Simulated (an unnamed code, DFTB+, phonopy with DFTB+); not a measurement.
# CuI (P4/nmm): a ladder of cost for phonons, part 2 of 5

What does a cheap method lose on the vibrations of CuI (P4/nmm)?

unnamed code; DFT LDA, scalar-relativistic, plane waves, PAW (first level; the others are named where they enter).

So far. Step 4 (Relaxing the cell and atoms): Little changed from the start: no atom moved by 0.005 Å and no cell edge by 0.1 %. Step 5 (Tight relaxation): The pressure is down to 7.5e-4 GPa, small enough for phonons.

## (6) Linear response in the unnamed code

Linear response needs no supercell and no finite shift, so it serves as the reference. The response to a field is asked too, for the Born charges and infrared strengths. Its interpolated bands hold the LO-TO term, so only solved modes are compared with the displaced cells.

Contents of input.yaml:

```yaml
crystal:
  lattice:
    - [3.9571519345, 0.0, 0.0]
    - [0.0, 3.9571519345, 0.0]
    - [0.0, 0.0, 6.1811509012]
  atoms:
    - { symbol: Cu, position: [0.5, 0.5, 0.0] }
    - { symbol: Cu, position: [0.0, 0.0, 0.0] }
    - { symbol: I, position: [0.5, 0.0, 0.2710248757] }
    - { symbol: I, position: [0.0, 0.5, 0.7289751243] }
kpoints:
  mp_grid: { grid: [9, 9, 4] }
hamiltonian:
  xc: lda
scf:
  occupations: { method: fixed }
output:
  eigenvalues: true
phonons:
  method: dfpt
  dielectric: true
  rigid_motions: translations
  qmesh: [3, 3, 2]
  temperatures: { t_max: 1000, t_step: 50 }
  qpath:
    path:
      - [[0.0, 0.0, 0.0], [0.0, 0.5, 0.0], [0.5, 0.5, 0.0], [0.0, 0.0, 0.0], [0.0, 0.0, 0.5], [0.0, 0.5, 0.5], [0.5, 0.5, 0.5], [0.0, 0.0, 0.5]]
      - [[0.0, 0.5, 0.0], [0.0, 0.5, 0.5]]
      - [[0.5, 0.5, 0.0], [0.5, 0.5, 0.5]]
    npoints: 12
```

Launch:

```bash
$ dft run input.yaml --threads 2 --pin off --max-ram 5120MiB --backend cpu --events-out ev --progress --plain --runs-dir out
```

Numbers of over 12 decimals in the logs are rounded to 6 here.

The program printed:

```text
Warning: phonons: the dynamical matrix that this run interpolates holds no multipole term above the dipole-dipole one, and a site of this crystal is no centre of inversion, so its interpolated transverse optical and acoustic branches and sound speeds can stay off near Gamma, and the density of states and the thermodynamics with them. What a run solves at a wave vector of phonons.qpoints, Gamma apart, where the deck admits one, is free of this, and under fd what a larger phonons.supercell samples
[...]
Crystal: 4 atoms, lattice volume = 96.791 Å³
Basis set: ecut = 420 eV, 1909 PW (Γ), exchange–correlation on 60×60×90 points (8 copies of the dense FFT grid, shifted against one another)
Bands: 44, of which v1, the nominal top of the filled ones, is band 36 counted from 1 (35 counted from 0)
Symmetry: 16 space group operations
k-points: 95 of 324 (irreducible under 2 space group operations, time reversal used)
[...]
SCF iter   1: F=—  HF=-27823.578427 eV  |F-HF|=—  |Δ(HF+E_count)|=         —  Δρ=1.26e-2  dr2=7.45e-2  ethr=1.77e-3  ⟨swp⟩=5.0  Hψ=14330  notcnv=0  defer=538
[...]
SCF iter  11: F=-27823.561710 eV  HF=-27823.561710 eV  |F-HF|=4.37e-11  |Δ(HF+E_count)|=  5.82e-11  Δρ=2.53e-7  dr2=4.75e-11  ethr=1.00e-12  ⟨swp⟩=15.0  Hψ=27885  notcnv=0
SCF 1 converged in 11 iterations: F = -27823.561710 eV  dr2 = 4.75e-11
[...]
NSCF: frozen V_eff on 6 k-points
DFPT response loops at Γ: preconditioner auto → Resta (q_TF=auto, 2.597 Å⁻¹)  ε∞=6.4 (no band partly filled); β = 1.00, the filter's whole step (`scf.mixing.beta` (0.50) is not read by the response loops at its default; to damp them type it under 1.00, their step now; it binds the ground state too); Broyden in place of MSR1
── the response to a field inside a basis, on 12×12×8 k-points: an SCF that follows is theirs, and a resumed run solves both again ──
Bands: 37, of which v1, the nominal top of the filled ones, is band 36 counted from 1 (35 counted from 0)
k-points: 84 of 1152
[...]
Eigensolver: Dense (84 Hₖ)
SCF iter   1: F=—  HF=-27823.544374 eV  |F-HF|=—  |Δ(HF+E_count)|=         —  Δρ=1.01e-4  dr2=2.29e-6  ethr=1.00e-1
[...]
SCF iter   4: F=-27823.544376 eV  HF=-27823.544376 eV  |F-HF|=4.16e-9  |Δ(HF+E_count)|=   2.45e-7  Δρ=5.83e-6  dr2=3.25e-8  ethr=1.29e-9
SCF 1 converged in 4 iterations: F = -27823.544376 eV  dr2 = 3.25e-8
[...]
WARN: field response: ε∞ stands inside a basis, on 12×12×8 points; the force constants stand on the 9×9×4 k-mesh, whose period is 12.20 times the interband length at k = (0.0000, 0.0000, 0.0000), direct gap 1.481 eV, under 14: take them and everything formed from them as unconverged, and compare with a denser kpoints.mp_grid
[...]
DFPT response loops at q = (0, 0, -0.5) (fractional): preconditioner auto → Resta (q_TF=auto, 2.597 Å⁻¹)  ε∞=6.4 (no band partly filled); β = 1.00, the filter's whole step (`scf.mixing.beta` (0.50) is not read by the response loops at its default; to damp them type it under 1.00, their step now; it binds the ground state too); Broyden in place of MSR1
[...]
SCF converged after 11 iterations
Free energy (F): -27823.561710 eV
[...]
Internal energy: -27823.561710 eV  (E = F + TS)
E sigma→0 (E₀):  -27823.561710 eV
Fermi energy:    9.785901 eV
[...]
--- Band table (eV; the first three rows and the last of 95) ---
  k-point 0: bands = [... 32 lower, 8.2944, 8.7096, 9.7859, 9.7859, 11.2666, 12.7704, 13.0298, 14.5217, ... 4 higher]
  k-point 1: bands = [... 32 lower, 8.2784, 8.2944, 9.5265, 9.5265, 12.1426, 12.8927, 13.2180, 14.2865, ... 4 higher]
  k-point 2: bands = [... 32 lower, 8.1889, 8.2944, 9.2521, 9.2521, 13.1095, 13.2640, 13.3357, 13.7894, ... 4 higher]
  k-point 94: bands = [... 32 lower, 7.7541, 7.7629, 8.4603, 8.5049, 12.4173, 12.7867, 12.8711, 13.3378, ... 4 higher]
--- Phonons (Γ-DFPT): 4 representative perturbations + reference, on 95 of 324 k-points (Σ response iterations 15) ---
  k mesh reduced under 2 symmetry operations, with k and −k counted as one. Each operation leaves every solved perturbation unchanged. A smaller set is not considered because the run solves the response to a homogeneous field
  ASR residual: 1.152e-4 → 0.000e0 eV/Å²; symmetrization residual: 2.507e-5 eV/Å²
  ASR residual per site (eV/Å²): 1.15e-4 1.15e-4 1.53e-5 1.53e-5
  Γ frequencies (cm⁻¹): 0.00 0.00 0.00 7.54 7.54 106.07 106.07 121.45 137.14 137.14 139.03 165.14
  ε∞ (high-frequency dielectric tensor):
        6.781128     0.000000     0.000000
        0.000000     6.781128     0.000000
        0.000000     0.000000     6.293490
  ε⁰ (static dielectric tensor: ions relaxed, cell fixed):
        8.855243    -0.000000    -0.000000
       -0.000000     8.855243     0.000000
       -0.000000     0.000000     6.867442
  ε⁰ − ε∞ (ionic part):
        2.074115    -0.000000    -0.000000
       -0.000000     2.074115     0.000000
       -0.000000     0.000000     0.573951
  softest optical mode at Γ: 7.54 cm⁻¹; the repairs (sum rule, projections) moved no ω² at Γ by more than (1.33 cm⁻¹)²
  Born effective charges Z* (e; rows j = field, columns β = displacement):
    site 0:
         0.98583   -0.00000    0.00000
        -0.00000    0.98583    0.00000
         0.00000   -0.00000    0.80736
    site 1:
         0.98583   -0.00000    0.00000
        -0.00000    0.98583    0.00000
         0.00000    0.00000    0.80736
    site 2:
        -0.98583    0.00000   -0.00000
         0.00000   -0.98583    0.00000
         0.00000    0.00000   -0.80736
    site 3:
        -0.98583    0.00000   -0.00000
         0.00000   -0.98583   -0.00000
        -0.00000   -0.00000   -0.80736
  Z* charge neutrality: 1.722e-3 e pre-enforcement
  solved inside a basis spanned on kpoints, on 12×12×8 k-points, its susceptibility summed on 14×14×10: ε∞ is read to err by 2.5e-2, Z* by 2.0e-2 e (field_mesh: kpoints solves on kpoints); Z* is corrected for what the basis lacks
  optical modes at Γ without the LO–TO term, one row a degenerate level:
      ω (cm⁻¹)  modes    IR ((D/Å)²/amu)
          7.54      2             0.0000
        106.07      2             2.1181
        121.45      1             0.0000
        137.14      2             0.0000
        139.03      1             0.0000
        165.14      1             0.7103
  optical modes at Γ + LO–TO along q̂ = [1.0000, 0.0000, 0.0000]:
      ω (cm⁻¹)  modes    IR ((D/Å)²/amu)
          7.54      2             0.0000
        106.07      1             1.0590
        121.21      1             1.0590
        121.45      1             0.0000
        137.14      2             0.0000
        139.03      1             0.0000
        165.14      1             0.7103
  optical modes at Γ + LO–TO along q̂ = [0.0000, 1.0000, 0.0000]:
      ω (cm⁻¹)  modes    IR ((D/Å)²/amu)
          7.54      2             0.0000
        106.07      1             1.0590
        121.21      1             1.0590
        121.45      1             0.0000
        137.14      2             0.0000
        139.03      1             0.0000
        165.14      1             0.7103
  optical modes at Γ + LO–TO along q̂ = [0.0000, 0.0000, 1.0000]:
      ω (cm⁻¹)  modes    IR ((D/Å)²/amu)
          7.54      2             0.0000
        106.07      2             2.1181
        121.45      1             0.0000
        137.14      2             0.0000
        139.03      1             0.0000
        172.50      1             0.7103
--- Phonons (arbitrary-q DFPT): 6 irreducible q on the 3×3×2 mesh ---
  q = [0.0000, 0.0000, 0.0000] (star 1, of the zone-centre solve; hermiticity 7.00e-6, symmetrization 2.94e-6): -0.00 0.00 0.00 7.54 7.54 106.07 106.07 121.45 137.14 137.14 139.03 165.14
  q = [0.0000, 0.0000, -0.5000] (star 1, 4 solved perturbations in 240 linear systems a pass and spin channel, the states on 75 of 324 k-point pairs; hermiticity 8.99e-6, symmetrization 2.08e-12): -17.10 -17.10 24.84 24.84 33.92 109.21 109.21 122.43 133.86 135.11 135.11 175.39
  q = [0.0000, 0.3333, 0.0000] (star 4, 6 solved perturbations on 135 of 324 k-point pairs; hermiticity 5.94e-6, symmetrization 1.38e-10): -12.29 -11.33 31.34 56.17 66.42 92.56 114.19 129.51 137.48 146.54 156.87 163.92
[...]
sum rule: each row above includes the acoustic sum rule's correction from the zone centre's row sums; it moved no ω² by more than (0.70 cm⁻¹)²
  mesh force constants: q→R imaginary residual 1.21e-16; ASR residual 1.152e-4 → 0.000e0 eV/Å²; symmetrization residual 1.110e-15 eV/Å²
  interpolated dispersion: 112 rows × 12 modes
  density of states and harmonic sums: on the 18×18×10 q-mesh, interpolated from the force constants of a 3×3×2 supercell (with the dipole–dipole term)
  largest difference from the sums on the solved wave vectors: F 2.66e-1 eV, S 3.34e-4 and C_V 6.91e-5 eV/K
  zero-point energy: 0.070224 eV/cell   skipped modes (ω ≤ 0): 242, of them read as no rigid motion or as one in doubt: 239 (5.883e-1 modes/cell left out, lowest -20.90 cm⁻¹)   left out of the sums: 4.91e-2 of the cell's modes: C_V's classical limit lies that fraction below 3 k_B per atom; for a crystal, a wire or a layer, F and S can be off by more, and a phonons.interpolated_qmesh denser along its periods is the remedy for the sampling
```

The job ended after 5.3 min (2 threads of AMD EPYC 9R45, shared host; peak memory 2.5 GiB; 10 min of CPU time).

Numbers from this step:

| Property | Result |
| --- | --- |
| sum-rule residual before enforcement | 1.15e-4 eV/Å² |
| miss of the charge sum rule | 0.001722 e |
| estimated error of the dielectric tensor | 0.02537 |
| estimated error of the Born charges | 0.02037 e |
| lowest frequency on the path | -20.90 cm⁻¹ |
| share of modes beyond 3i cm⁻¹ on the dense interpolated mesh | 0.0494 |
| highest optical zone-centre mode (no LO-TO term) | 165.1 cm⁻¹ |
| lowest optical zone-centre mode | 7.54 cm⁻¹ |
| mean high-frequency dielectric constant | 6.619 |
| largest Born charge in size (third of the trace) | 0.9263 e |
| mean static dielectric constant | 8.193 |
| highest mode moved by the LO-TO term | 172.5 cm⁻¹ |
| lowest mode on the q mesh (acoustic ones at the zone centre apart) | -19.02 cm⁻¹ |

Frequencies (cm⁻¹) at each irreducible wavevector; negative means imaginary. Frequencies by wavevector:

```
     q (fractions)  star  mode 1  mode 2  mode 3  mode 4  mode 10  mode 11  mode 12
             0 0 0     1       0       0       0    7.54    137.1      139    165.1
          0 0 -0.5     1   -17.1   -17.1   24.84   24.84    135.1    135.1    175.4
        0 0.3333 0     4  -12.29  -11.33   31.34   56.17    146.5    156.9    163.9
     0 0.3333 -0.5     4  -19.02   -5.24   28.29   47.82    147.3    151.7    167.3
   0.3333 0.3333 0     4  -14.94   31.15   50.31   54.54    151.1    157.9      162
0.3333 0.3333 -0.5     4   14.43   18.72   51.74   61.21    152.5    155.3      163
```

No LO-TO term; unit eigenvectors of the mass-weighted matrix. Modes at Γ, with each element's share of the kinetic energy:

```
mode  frequency (cm⁻¹)  Cu %  I %
   1               0.0    33   67
   2               0.0    33   67
   3               0.0    33   67
   4               7.5    46   54
   5               7.5    46   54
   6             106.1    67   33
   7             106.1    67   33
   8             121.4   100    0
   9             137.1    54   46
  10             137.1    54   46
  11             139.0     0  100
  12             165.1    67   33
```

Displacements in mode 6 (106.1 cm⁻¹), the largest set to 1:
```
Cu1  1.00  0.90  0.00
Cu2  1.00  0.90  0.00
I3  -0.50 -0.45  0.00
I4  -0.50 -0.45  0.00
```

Displacements in mode 12 (165.1 cm⁻¹), the largest set to 1:
```
Cu1  0.00  0.00  1.00
Cu2  0.00  0.00  1.00
I3   0.00  0.00 -0.50
I4   0.00  0.00 -0.50
```

Transverse modes. Infrared lines, with heights relative to the strongest:

```
position (cm⁻¹)  label  IR intensity ((D/Å)²/amu), degenerate modes summed, relative
              8     Eg                                                           0.0
            106     Eu                                                           100
            121    B1g                                                           0.0
            137     Eg                                                           0.0
            139    A1g                                                           0.0
            165    A2u                                                            34
```

The lowest mode on the 3×3×2 mesh, acoustic ones at Γ apart, is imaginary, 19i cm⁻¹.

## (7) Atoms to rest in the given cell, DFTB+ GFN1-xTB

The cell is kept, and the atoms are brought to rest at this level, so that the force constants belong to its own geometry. Extended tight binding keeps a minimal basis and fitted matrix elements, to save cost against DFT; its parameters were fitted to molecules.

This step: GFN1-xTB tight binding, periodic (DFTB+ 25.1).

Contents of relax.py:

```python
import os
import numpy as np
from ase.io import read, write
from ase.units import Rydberg
from ase.calculators.dftb import Dftb
from ase.constraints import FixSymmetry
from ase.optimize import BFGS

def calculator(label):
    return Dftb(label=label, directory=label, kpts={'size': (8, 8, 4), 'gamma': True}, Hamiltonian_='xTB', Hamiltonian_Method='GFN1-xTB', Hamiltonian_SCCTolerance=1e-8, Hamiltonian_MaxSCCIterations=200, Hamiltonian_Filling='Fermi { Temperature [K] = 300 }', Hamiltonian_Mixer='Broyden { MixingParameter = 0.1 }')

atoms = read('POSCAR')
atoms.set_constraint(FixSymmetry(atoms))
atoms.calc = calculator('relax')
opt = BFGS(atoms, trajectory='relax.traj')
if not opt.run(fmax=0.002, steps=60):
    raise RuntimeError('relaxation not converged')
print('cell', atoms.cell.cellpar().round(4), 'volume per atom', round(atoms.get_volume() / len(atoms), 4))
atoms.set_constraint()
if not os.environ.get('OMPI_COMM_WORLD_RANK', '0').strip('0'):
    write('POSCAR_relaxed', atoms, format='vasp', direct=True, parallel=False)
```

Contents of POSCAR:

```
Cu I 
 1.0000000000000000
     3.9571519345375945   -0.0000000000000000    0.0000000000000000
    -0.0000000000000000    3.9571519345375945    0.0000000000000000
     0.0000000000000000    0.0000000000000000    6.1811509012493451
 Cu  I  
   2   2
Direct
  0.5000000000000000  0.5000000000000000 -0.0000000000000000
  0.0000000000000000 -0.0000000000000000 -0.0000000000000000
  0.5000000000000000  0.0000000000000000  0.2710248757105661
 -0.0000000000000000  0.5000000000000000  0.7289751242894340
```

Launch:

```bash
$ OMP_NUM_THREADS=2 python relax.py
```

The program printed:

```text
[clock times left out]
Step          Energy          fmax
BFGS:    0     -467.070706        2.212597
BFGS:    1     -467.196579        1.777512
BFGS:    2     -467.447066        0.217572
BFGS:    3     -467.451173        0.019254
BFGS:    4     -467.451192        0.000185
cell [ 3.9572  3.9572  6.1812 90.     90.     90.    ] volume per atom 24.1977
```

The steps of the relaxation:

```csv
step,energy less that of the first step (eV),largest force (eV/Å)
1,0.0000,2.2126
2,-0.1259,1.7775
3,-0.3764,0.2176
4,-0.3805,0.0193
5,-0.3805,0.0002
```

The atoms that moved most (Å):

```csv
atom,dx,dy,dz,length
I4,0.000,0.000,-0.181,0.181
I3,0.000,0.000,0.181,0.181
```

Final coordinates:

```cif
data_structure
_symmetry_space_group_name_H-M 'P 1'
_symmetry_Int_Tables_number 1
_cell_length_a 3.9572
_cell_length_b 3.9572
_cell_length_c 6.1812
_cell_angle_alpha 90.000
_cell_angle_beta 90.000
_cell_angle_gamma 90.000
_cell_volume 96.79
loop_
_atom_site_label
_atom_site_type_symbol
_atom_site_fract_x
_atom_site_fract_y
_atom_site_fract_z
_atom_site_occupancy
Cu1 Cu 0.50000 0.50000 0.00000 1
Cu2 Cu 0.00000 0.00000 0.00000 1
I3 I 0.50000 0.00000 0.30023 1
I4 I 0.00000 0.50000 0.69977 1
```

The free energy falls by 95.1 meV an atom, and the optimiser's largest gradient ends at 1.8e-4 eV/Å.

## (8) Displaced cells, DFTB+ GFN1-xTB

Moving one atom of a 3×3×2 supercell by 0.03 Å and reading all forces gives a row of force constants; symmetry keeps the number of cells small.

Contents of forces.py:

```python
import os
import numpy as np
from ase.io import read, write
from ase.units import Rydberg
from ase.calculators.dftb import Dftb
from glob import glob

def calculator(label):
    return Dftb(label=label, directory=label, kpts={'size': (3, 3, 2), 'gamma': True}, Hamiltonian_='xTB', Hamiltonian_Method='GFN1-xTB', Hamiltonian_SCCTolerance=1e-8, Hamiltonian_MaxSCCIterations=200, Hamiltonian_Filling='Fermi { Temperature [K] = 300 }', Hamiltonian_Mixer='Broyden { MixingParameter = 0.1 }')

forces = []
for name in sorted(glob('POSCAR-*')):
    atoms = read(name, format='vasp')
    atoms.calc = calculator(name.replace('POSCAR', 'disp'))
    forces.append(atoms.get_forces())
    print(name, 'energy', round(atoms.get_potential_energy(), 6), 'eV  largest force', round(float(abs(forces[-1]).max()), 5), 'eV/A', flush=True)
np.save('forces.npy', np.array(forces))
```

Contents of POSCAR:

```
Cu I 
 1.0000000000000000
     3.9571518999999991    0.0000000000000000    0.0000000000000000
     0.0000000000000000    3.9571518999999991    0.0000000000000000
     0.0000000000000000    0.0000000000000000    6.1811508999999978
 Cu  I  
   2   2
Direct
  0.5000000000000000  0.5000000000000000  0.0000000000000000
  0.0000000000000000  0.0000000000000000  0.0000000000000000
  0.5000000000000000  0.0000000000000000  0.3002270000000000
  0.0000000000000000  0.5000000000000000  0.6997730000000000
```

Contents of displace.py:

```python
import phonopy
from phonopy.interface.calculator import read_crystal_structure, write_supercells_with_displacements
cell, info = read_crystal_structure('POSCAR', interface_mode='vasp')
ph = phonopy.Phonopy(cell, supercell_matrix=[3, 3, 2], primitive_matrix='P')
ph.generate_displacements(distance=0.03)
write_supercells_with_displacements('vasp', ph.supercell, ph.supercells_with_displacements)
ph.save('phonopy_disp.yaml')
print(len(ph.supercells_with_displacements), 'displaced supercells of', len(ph.supercell), 'atoms')
```

Launch:

```bash
$ python displace.py
$ OMP_NUM_THREADS=2 python forces.py
```

The program printed:

```text
POSCAR-001 energy -8414.121425 eV  largest force 0.1018 eV/A
POSCAR-002 energy -8414.12132 eV  largest force 0.10667 eV/A
POSCAR-003 energy -8414.120166 eV  largest force 0.1696 eV/A
POSCAR-004 energy -8414.120207 eV  largest force 0.17077 eV/A
```

The largest force components lie between 0.10 and 0.17 eV/Å.

(Part 2 of 5 ends here.)

[Host names and launcher messages were left out of these logs when they were recorded.]

[Logs are printed without paths, hosts, clocks, repeated set-up lines and the standing remarks that a program may print on its own settings, such as how far it seeks lower states.]

[Hosts, paths, dates, database ids (printed as entryN), source tags and the programs' standing remarks are cut or masked in the printed files.]
